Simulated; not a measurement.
# Zn_Ga in GaN (P6_3mc), charge −1, part 2 of 2

How does the lattice of GaN (P6_3mc) respond to Zn_Ga at charge −1, and which states lie at the filling edge? The model is a cell of 72 host atoms with 1 Ga taken out and 1 Zn put in.

Plane-wave PAW DFT, r2SCAN; relaxation and single points of a defect supercell at fixed charge in a uniform background.

So far: The structure; Relaxation, r2SCAN.

### 3. Single point

Level of this step: plane-wave PAW DFT, r2SCAN; single point of a charged defect supercell on the structure relaxed with r2SCAN; PAW set soft_1.

Defect states can disperse in a cell of this size, so the energy is taken again at a 2×2×2 shifted mesh, on the relaxed structure. This run also reports how far each state near the gap is spread.

The sampling is now a 2×2×2 shifted mesh.

The input, qm1.point/input.yaml:

```yaml
crystal:
  checkpoint: "../qm1.relax.run"
  host: checkpoint
total_charge: -1
basis:
  ecutwfc: 500
  xc_grid: 2
hamiltonian:
  xc: r2scan
  pseudopotentials: { kind: paw, paw: { folder: soft_1 } }
kpoints:
  mp_grid: { grid: [2, 2, 2], shift: [0.5, 0.5, 0.5] }
scf:
  occupations: { method: fermi_dirac, width: 0.01 }
  max_iter: 60
output:
  forces: true
  eigenvalues: true
  charged_corrections:
    epsilon: [5.83, 5.83, 6.02]
    static_epsilon: [10.1, 10.1, 11.19]
    defect_position: [0.444444, 0.555556, 0.499553]
  eigenstates: { localisation: true }
  populations: true
  band_densities: [{ bands: [v1, v1] }, { bands: [c1, c1] }]
  write_density: true
  write_potential: true
  volumetric_format: npy
checkpoint:
  read: "../qm1.relax.run"
  write: "../qm1.point.run"
  compress: false
  write_wavefunctions: false
  write_every: 100000
```

Started as:

```bash
dft run input.yaml --threads 4 --pin off --max-ram 15073MiB --backend cpu --events-out ev --progress --plain --runs-dir out
```

Numbers of over 12 decimals in the logs are rounded to 6 here.

Output:

```text
[...]
crystal.checkpoint: the structure is that of <dir>, a `relax` run, at its step 6: its result, under r2scan at a charge of -1 e; 72 atoms read, 0 with a starting moment; crystal.structure_sha256 for this input is
[...]
Crystal: 72 atoms, lattice volume = 818.845 Å³
Basis set: ecut = 500 eV, 20899 PW (Γ), exchange–correlation on 144×144×160 points (8 copies of the dense FFT grid, shifted against one another)
Bands: 396, of which v1, the nominal top of the filled ones, is band 324 counted from 1 (323 counted from 0)
Symmetry: 1 space group operations
[...]
k-points: 4 of 8 (time reversal used)
[...]
Stability of the state it starts from, as read at its close in the unpolarized treatment: not read negative (Ritz values of 1 − χ₀K, real part plus size of imaginary part, from 0.99 to 1.3, by its mixing steps under no symmetry)
[...]
SCF iter   8: F=-149873.371021 eV  HF=-149873.371021 eV  |F-HF|=4.66e-10  |Δ(HF+E_count)|=   1.83e-9  Δρ=1.28e-6  dr2=1.02e-8  dr2_τ=7.71e-10  ethr=1.54e-11  ⟨swp⟩=8.5  Hψ=8902  notcnv=0
SCF 1 converged in 8 iterations: F = -149873.371021 eV  dr2 = 1.02e-8
[...]
SCF converged after 8 iterations
Free energy (F): -149873.371021 eV
[...]
Internal energy: -149873.371021 eV  (E = F + TS)
E sigma→0 (E₀):  -149873.371021 eV
Fermi energy:    11.123674 eV
[...]
--- Forces (eV/Å), atoms counted from 1 ---
  atom   1  Ga    -0.01030758     0.00312039     0.00083779
  atom   2  Ga     0.00786824    -0.00931962     0.00608589
  [... 6 atoms left out ...]
  atom   9  Ga    -0.01094107     0.00400598     0.00322923
  [... 1 atom left out ...]
  atom  11  N     -0.01860378    -0.01323613    -0.01710800
  [... 1 atom left out ...]
  atom  13  Ga    -0.00708813     0.00465329    -0.00046175
  [... 20 atoms left out ...]
  atom  34  Zn     0.02255657    -0.01740502     0.00990724
  atom  35  N      0.03946772    -0.02028781    -0.00737810
  [... 4 atoms left out ...]
  atom  40  N     -0.01597012     0.01334401     0.02827816
  atom  41  Ga    -0.01046271     0.00333239     0.00389962
  atom  42  Ga     0.00781141    -0.01060283     0.00501230
  atom  43  N      0.00423767     0.02348805    -0.01485261
  [... 1 atom left out ...]
  atom  45  Ga    -0.00876837    -0.00013747     0.00053160
  [... 27 atoms left out ...]
  max |Σ_I F_I| component: 6.78e-3 eV/Å
[...]
F Makov-Payne    = n/a  (the rows are of the electrons' constant alone; dft place-levels tells what screens the charge)
[...]
--- Band table (eV) ---
[...]
[... further k-points left out ...]
--- Löwdin populations: 72 sites ---
  site symbol       q [e]
     0     Ga     12.1612
     1     Ga     12.1762
  [... 6 atoms left out ...]
     8     Ga     12.1755
  [... 1 atom left out ...]
    10      N      5.9822
  [... 1 atom left out ...]
    12     Ga     12.1760
  [... 20 atoms left out ...]
    33     Zn     10.4834
    34      N      5.9819
  [... 4 atoms left out ...]
    39      N      5.9791
    40     Ga     12.1754
    41     Ga     12.1764
    42      N      5.9823
  [... 1 atom left out ...]
    44     Ga     12.1760
  [... 27 atoms left out ...]
  spilling = 0.001983 (of n_electrons = 648.000000)
--- Band densities, each state counted as filled ---
  window                                       electrons  max residual (eV)  cut levels
  bands: [v1, v1]                               2.000000             2.6e-9           0
  bands: [c1, c1]                               2.000000             7.4e-5           0
```

Wall time 2.7 min (4 threads of Arm Neoverse V2, shared host); peak memory 7.2 GiB.

Under r2SCAN at a 2×2×2 shifted mesh the largest force component on this structure is 0.04 eV/Å.

States next to the filling edge at the first k-point, on the run's own zero (eigenstates.tsv). The participation number counts the atoms that a state is spread over, of 72; bands count from 0.

| spin | band | energy (eV) | occupation | participation | largest share on | share |
| --- | --- | --- | --- | --- | --- | --- |
| both | 318 | 8.816 | 2.00 | 41.7 | N16 | 0.04 |
| both | 319 | 8.922 | 2.00 | 43.1 | N43 | 0.04 |
| both | 320 | 8.971 | 2.00 | 42.1 | N72 | 0.04 |
| both | 321 | 9.103 | 2.00 | 18.0 | N11 | 0.17 |
| both | 322 | 9.314 | 2.00 | 15.2 | N40 | 0.20 |
| both | 323 | 9.417 | 2.00 | 12.8 | N35 | 0.20 |
| both | 324 | 13.296 | 0.00 | 68.7 | N55 | 0.02 |
| both | 325 | 14.068 | 0.00 | 59.8 | N31 | 0.03 |
| both | 326 | 14.126 | 0.00 | 60.5 | N36 | 0.03 |
| both | 327 | 14.366 | 0.00 | 68.0 | Ga53 | 0.02 |
| both | 328 | 14.381 | 0.00 | 64.7 | Ga6 | 0.02 |

Under r2SCAN at the first k-point of a 2×2×2 shifted mesh, the highest filled state is spread over 13 of 72 atoms, and the lowest empty one, 3.88 eV above it, is spread over 69 of 72 atoms.

Valence electrons by atom (Löwdin), nearest atoms first, with the excess over far atoms of the same element, which can also hold differences between inequivalent host sites (the log counts sites from 0):

| atom | distance from the centre (Å) | electrons | excess |
| --- | --- | --- | --- |
| Zn34 | 0.01 | 10.483 | - |
| N43 | 2.01 | 5.982 | 0.154 |
| N35 | 2.01 | 5.982 | 0.153 |
| N11 | 2.01 | 5.982 | 0.154 |
| N40 | 2.03 | 5.979 | 0.151 |
| Ga41 | 3.16 | 12.175 | 0.015 |
| Ga9 | 3.16 | 12.175 | 0.015 |
| Ga45 | 3.16 | 12.176 | 0.016 |

Smooth density of the highest filled band in the ac plane at fractional y = 0.556, through the centre, with atoms of Ga and N and Zn within 0.45 Å of it.

Values in Å⁻³, 13 rows by 16 columns, each cell a mean:
```
0.00 0.00 0.00 0.00 0.00 0.00 0.00 0.00 0.00 0.00 0.00 0.00 0.00 0.00 0.00 0.00
0.00 0.00 0.00 0.00 0.00 0.00 0.00 0.00 0.00 0.00 0.00 0.00 0.00 0.00 0.00 0.00
0.00 0.00 0.00 0.00 0.00 0.00 0.00 0.00 0.00 0.00 0.00 0.00 0.00 0.00 0.00 0.00
0.00 0.01 0.01 0.00 0.00 0.01 0.03 0.02 0.01 0.00 0.00 0.00 0.01 0.01 0.00 0.00
0.00 0.00 0.00 0.00 0.00 0.00 0.01 0.01 0.01 0.00 0.00 0.00 0.00 0.01 0.00 0.00
0.00 0.00 0.00 0.00 0.00 0.00 0.01 0.01 0.01 0.00 0.00 0.00 0.00 0.00 0.00 0.00
0.00 0.01 0.01 0.00 0.01 0.01 0.09 0.26 0.02 0.01 0.01 0.00 0.02 0.00 0.00 0.00
0.00 0.00 0.00 0.00 0.01 0.01 0.00 0.00 0.01 0.02 0.01 0.00 0.00 0.00 0.00 0.00
0.00 0.00 0.00 0.00 0.00 0.00 0.00 0.00 0.00 0.00 0.00 0.00 0.00 0.00 0.00 0.00
0.00 0.00 0.00 0.00 0.00 0.00 0.00 0.00 0.00 0.00 0.00 0.00 0.00 0.00 0.00 0.00
0.00 0.01 0.01 0.00 0.00 0.00 0.02 0.02 0.01 0.00 0.00 0.01 0.01 0.01 0.00 0.00
0.00 0.00 0.00 0.00 0.00 0.00 0.00 0.00 0.00 0.00 0.00 0.00 0.00 0.00 0.00 0.00
0.00 0.00 0.00 0.00 0.00 0.00 0.00 0.00 0.00 0.00 0.00 0.00 0.00 0.00 0.00 0.00
```
Columns run along a (9.5 Å), rows up along c (10.4 Å). Atoms in or near the plane, at fractional coordinates: Ga at (0.11, 0.50), N at (0.11, 0.19), Ga at (0.11, 0.00), N at (0.11, 0.69), Zn at (0.44, 0.50), N at (0.44, 0.19), Ga at (0.44, 0.00), N at (0.44, 0.69), Ga at (0.78, 0.50), N at (0.78, 0.19), Ga at (0.78, 0.00), N at (0.78, 0.69).

Smooth density of the lowest empty band in the ac plane at fractional y = 0.556, through the centre, with atoms of Ga and N and Zn within 0.45 Å of it.

Ten even steps from '_' (-0.87 × 1e-2 Å⁻³) to '@' (3.18 × 1e-2 Å⁻³), each cell a mean:
```
::::::..::::::::::::::::..::::::::::::::::..::::::::::
::::::--::::::::::::::::::::::::::::::::::--::::::::::
::::::::::::::::::::::::::::::::::::::::::::::::::::::
::::::::::::::::::::::::::::::::::::::::::::::::::::::
::::::::::::::::::::::::::::::::::::::::::::::::::----
::::::--::::::::::::::----::::::::::::::::--::::::----
::--##%%++::::::::::--##@@++::::::::::--**%%++::::::::
::==%%@@++::::::::::--++**++::::::::::--##@@**::::::::
::::====--::::::::::::----::::::::::::::--==--::::::::
::::::::::::::::::::::::::::::::::::::::::::::::::::::
::::::::::::::::::::::::::::::::::::::::::::::::::::::
::::..__::::::::::::::::--::::::::::::::..__::::::::::
::::::..::::::::::::::::::::::::::::::::::..::::::::::
::::::::::::::::::::::::::::::::::::::::::::::::::::::
::::::::::::::::::::::::::::::::::::::::::::::::::::::
::::::::::::::::::::::::::::::::::::::::::::::::::::::
::::::::::::::::::::::::::::::::::::::::::::::::::----
::::::::::::::--::::::::::::::::--::::::::::::::::----
::--**##==::::::::::--**##==::::::::::--++##++::::::::
::==%%@@**::::::::::==%%@@**::::::::::--##@@##--::::::
::::==++--::::::::::::==++--::::::::::::==++--::::::::
::::::::::::::::::::::::::::::::::::::::::::::::::::::
::::::::::::::::::::::::::::::::::::::::::::::::::::::
::::..__::::::::::::::..__::::::::::::::..__::::::::::
```
Columns run along a (9.5 Å), rows up along c (10.4 Å). Atoms in or near the plane, at fractional coordinates: Ga at (0.11, 0.50), N at (0.11, 0.19), Ga at (0.11, 0.00), N at (0.11, 0.69), Zn at (0.44, 0.50), N at (0.44, 0.19), Ga at (0.44, 0.00), N at (0.44, 0.69), Ga at (0.78, 0.50), N at (0.78, 0.19), Ga at (0.78, 0.00), N at (0.78, 0.69).

Valence density in the ac plane at fractional y = 0.556, through the centre, with atoms of Ga and N and Zn within 0.45 Å of it. It is the smooth field of the valence electrons, not physical close to the nuclei.

Values in e/Å³, 13 rows by 16 columns, each cell a mean:
```
 0  6  5  0  0  0  3  8  1  0  0  1  8  2  0  0
 0  0  0  0  0  0  0  0  0  0  0  0  0  0  0  0
 0  0  0  0  0  0  0  0  0  0  0  0  0  0  0  0
 1  2  2  1  0  0  2  3  1  0  0  1  3  2  0  0
 0  2  2  0  0  0  1  2  1  0  0  1  2  1  0  0
 0  2  2  0  0  0  1  2  0  0  0  1  2  1  0  0
 1 15 13  1  0  0  6 19  1  0  0  2 23  4  0  0
 0  1  1  0  0  0  0  1  0  0  0  0  1  0  0  0
 0  0  0  0  0  0  0  0  0  0  0  0  0  0  0  0
 0  1  1  0  0  0  1  1  0  0  0  1  1  1  0  0
 1  3  3  1  0  0  2  3  1  0  0  1  3  2  0  0
 0  1  1  0  0  0  1  1  0  0  0  0  1  1  0  0
 0 12  9  0  0  0  5 15  1  0  0  1 17  3  0  0
```
Columns run along a (9.5 Å), rows up along c (10.4 Å). Atoms in or near the plane, at fractional coordinates: Ga at (0.11, 0.50), N at (0.11, 0.19), Ga at (0.11, 0.00), N at (0.11, 0.69), Zn at (0.44, 0.50), N at (0.44, 0.19), Ga at (0.44, 0.00), N at (0.44, 0.69), Ga at (0.78, 0.50), N at (0.78, 0.19), Ga at (0.78, 0.00), N at (0.78, 0.69).

From the caveats of place-levels on the r2SCAN run of this state at a 2×2×2 shifted mesh, each cut to its opening words:

- charge −1: it parts from the run at its places by a charge that spreads by about 2.3 Å along one vector (1.4 Å or more is wide), by its potential at epsilon [5.83, 5.83, [...]

### 4. What came out

```json
{
 "charge": "−1",
 "total moment": "none, the run has no spin polarisation",
 "energy gained in the first finished relaxation of this state as set up": "1.89 eV, from the randomly displaced start",
 "largest displacement from the ideal sites": "0.07 Å",
 "neighbours of Zn34": "N 2.01, N 2.01, N 2.01, N 2.02, Ga 3.16, Ga 3.16, Ga 3.17, Ga 3.17, Ga 3.17, Ga 3.17, Ga 3.17, Ga 3.17, Ga 3.17, Ga 3.17 Å",
 "move of Zn34 off its site": "0.01 Å",
 "highest filled state at the first k-point": "spread over 13 of 72 atoms",
 "lowest empty state at the first k-point": "3.88 eV above it, spread over 69 of 72 atoms"
}
```

**Reading.** At charge −1 the cell relaxes by 1.89 eV from its start (a figure that depends in part on that start) in its first finished relaxation; after the last one (r2SCAN) atoms stand up to 0.07 Å from the ideal sites; at the first k-point the highest filled state is spread over 13 of 72 atoms and the lowest empty one lies 3.88 eV above it. place-levels (r2SCAN) holds charge −1 at 0 μB, and puts (0/−1) at 0.22 eV above the valence top, with a gap of 2.35 eV. The energy fell by 1.886 eV from the randomly displaced start; against the sites as typed, N40 ends farthest off, by 0.07 Å, once the mean shift is taken out. Against a neutral run at the same places, place-levels reads the difference in charge as wide (2.28 Å where it is widest against the cell, wide from 1.43 Å); the carrier so read can be that of either run. Keep in mind: r2SCAN makes the gap too small and tends to spread out bound carriers.

[Logs are printed without paths, hosts, clocks, repeated set-up lines and the standing remarks that a program may print on its own settings, such as how far it seeks lower states.]

[Hosts, paths, dates, database ids (printed as entryN), source tags and the programs' standing remarks are cut or masked in the printed files.]

[A defect's name tells the site on which it was built; relaxed atoms can leave that site.]

[For some hosts the program warned that the k-mesh of the response run may be too coarse for force constants and the static dielectric constant; such warnings are not shown here.]
